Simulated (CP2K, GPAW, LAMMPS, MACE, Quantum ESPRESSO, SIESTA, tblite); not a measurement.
# Which site? Al in place of B in glassy B2O3 (130 atoms), by several methods

At which of several sites of glassy B2O3 (130 atoms) does Al in place of B cost least, and do cheaper methods find the same site as plane waves?

Results are calculated, not measured.

### Step 1. The structure

The cell holds 130 atoms (52 B and 78 O), with edges of 11.86, 11.86 and 11.86 Å. Recipe: 130 atoms (52 B, 78 O) placed at random at 1.8 g/cm³, melted at 3000 K for 20 ps at fixed volume with the Buckingham and Coulomb pair potential of Guillot and Sator (Geochim. Cosmochim. Acta 71, 1249 (2007)) with the boron terms of Wang et al. (J. Non-Cryst. Solids 498, 294 (2018)). Quenched from 3000 K to 300 K at 10 K/ps and fixed volume, held 5 ps. Then the atoms were relaxed with MACE MPA-0 medium in the fixed cell.

### Step 2. The reference input

Quantum ESPRESSO 7.5: Kohn-Sham DFT, PBE, SSSP efficiency 1.3.0 pseudopotentials, plane waves. Its input, pw.in, for the unchanged cell:

```
&control
  calculation = 'scf'
  pseudo_dir = './pseudo'
  outdir = './tmp'
  disk_io = 'none'
  tprnfor = .true.
  tstress = .true.
/
&system
  ibrav = 0
  nat = 130
  ntyp = 2
  ecutwfc = 60
  ecutrho = 480
  nosym = .true.
  occupations = 'smearing'
  smearing = 'fd'
  degauss = 0.003675
/
&electrons
  conv_thr = 6.5e-07
  electron_maxstep = 100
  mixing_beta = 0.4
  mixing_mode = 'plain'
  diagonalization = 'david'
/
ATOMIC_SPECIES
B 10.810 B.upf
O 15.999 O.upf
CELL_PARAMETERS angstrom
11.86370 0.00000 0.00000
0.00000 11.86370 0.00000
0.00000 0.00000 11.86370
ATOMIC_POSITIONS crystal
B 0.84633 0.89600 0.50443
B 0.66268 0.30546 0.86292
B 0.84285 0.97218 0.91929
B 0.94248 0.37567 0.98230
[... 124 atom lines left out ...]
O 0.53238 0.93437 0.05778
O 0.52521 0.51147 0.00000
K_POINTS gamma
```

```console
$ OMP_NUM_THREADS=1 mpirun -np 4 pw.x -in pw.in > output.txt
```

Elapsed: 4.3 min, on 4 MPI ranks of Arm Neoverse V1, shared host; peak memory 5.6 GiB; 17 min of CPU time.

It converged with an r.m.s. force component of 0.058 eV/Å and a pressure of -2.8 GPa.

### Step 3. The levels

The levels share the cells and solve them as single points, though not every level runs every cell. CPU time is summed over a level's finished runs, on a host shared with the other runs, so it is rough; the force column is the median over cells of the r.m.s. difference of force components from the reference.

```
                level                      basis or training data  k-points  runs finished  CPU time  peak memory (GiB)  force difference (meV/Å)
              QE, PBE     plane waves, SSSP efficiency, 60/480 Ry         Γ         4 of 4    78 min                5.9                 reference
CP2K double zeta, PBE  DZVP-MOLOPT-SR, GTH-PBE potentials, 600 Ry         Γ         3 of 3         -                  -                       107
        GPAW dzp, PBE                 dzp orbitals, PAW, h 0.18 Å         Γ         3 of 3         -                  -                       198
      SIESTA DZP, PBE    DZP orbitals, shift 0.01 Ry, mesh 500 Ry         Γ         3 of 3         -                  -                        97
      tblite GFN1-xTB  tight binding with its own dispersion term         Γ         3 of 3         -                  -                       155
   MACE MP-0b3 medium          trained on PBE(+U) plane-wave data         -         4 of 4         -                  -                        59
    MACE MPA-0 medium          trained on PBE(+U) plane-wave data         -         4 of 4         -                  -                        63
```

The reference's own r.m.s. force component runs from 58 to 66 meV/Å over these cells. MACE MPA-0 medium relaxed the atoms, so in the cells that it relaxed its own forces are small, and its entry isn't an independent test there.

### Step 4. The sites

Each changed cell was relaxed with MACE MPA-0 medium before the single points. Neighbours are the site's nearest atoms before the change.

```
site  nearest atoms  their mean distance (Å)  atoms within 6 Å  largest move on relaxing (Å)  longest force left in the reference (eV/Å)
  B6             O3                     1.38                73                          0.95                                        0.38
 B29             O3                     1.38                72                          0.57                                        0.30
  B4             O3                     1.37                72                          0.83                                        0.29
```

### Step 5. Site energies

All changed cells hold the same atoms, so within one level their energies compare with no chemical potential. Energies in eV, less that of B6, the reference's cheapest site; the last column is the largest deviation from the reference once each row's mean is taken off.

| level | B6 | B29 | B4 | cheapest | largest deviation |
| --- | --- | --- | --- | --- | --- |
| QE, PBE | 0.00 | 0.32 | 1.20 | B6 | - |
| CP2K double zeta, PBE | 0.00 | 0.39 | 1.23 | B6 | 0.04 |
| GPAW dzp, PBE | 0.00 | 0.35 | 1.17 | B6 | 0.03 |
| SIESTA DZP, PBE | 0.00 | 0.31 | 1.06 | B6 | 0.09 |
| tblite GFN1-xTB | 0.00 | 0.45 | 0.77 | B6 | 0.33 |
| MACE MP-0b3 medium | 0.00 | 0.17 | 0.88 | B6 | 0.17 |
| MACE MPA-0 medium | 0.00 | 0.19 | 0.92 | B6 | 0.15 |

### Step 6. Outcome

In the reference the cheapest site is B6 (O3) and the dearest B4 (O3), 1.2 eV higher. All 6 other levels pick the same cheapest site, and all give the whole order. GPAW dzp, PBE follows the reference most closely (0.03 eV at worst) and tblite GFN1-xTB least (0.33 eV).

The other programs at PBE deviate by 0.09 eV at most, the learned potentials by 0.15 to 0.17 eV. The reference's gap of 5.36 eV in the unchanged cell becomes 5.45 eV (B6), 5.27 eV (B29) and 5.30 eV (B4).

Caveats: The geometries are those of MACE MPA-0 medium; forces of up to 0.38 eV/Å remain in the reference, so relaxing in DFT would lower the energies, by amounts that can differ from site to site. For MACE MPA-0 medium alone these are relaxed energies. Defects interact with their periodic images. Only 3 of the 52 B sites are compared. Learned potentials don't solve for electrons, so the charge or spin state of a defect can't be set in them. The quench rate of 10 K/ps is many orders above laboratory rates, so the cell is likely richer in defects and strain than a real sample. The reference samples only Γ, in a cell whose shortest periodic width is 12 Å. The reference isn't exact: its cutoffs and mesh weren't converged further here. SIESTA's automatically made basis is far from complete, and its potentials were converted by us (checked for H, C, O, Si, Ge and Ca alone). Where levels are smeared, the DFT runs use Fermi–Dirac occupations at 580 K (0.05 eV), and energies are free energies.

[Logs are printed without paths, hosts, clocks, repeated set-up lines and the standing remarks that a program may print on its own settings, such as how far it seeks lower states.]

[Hosts, paths, dates, database ids (printed as entryN), source tags and the programs' standing remarks are cut or masked in the printed files.]
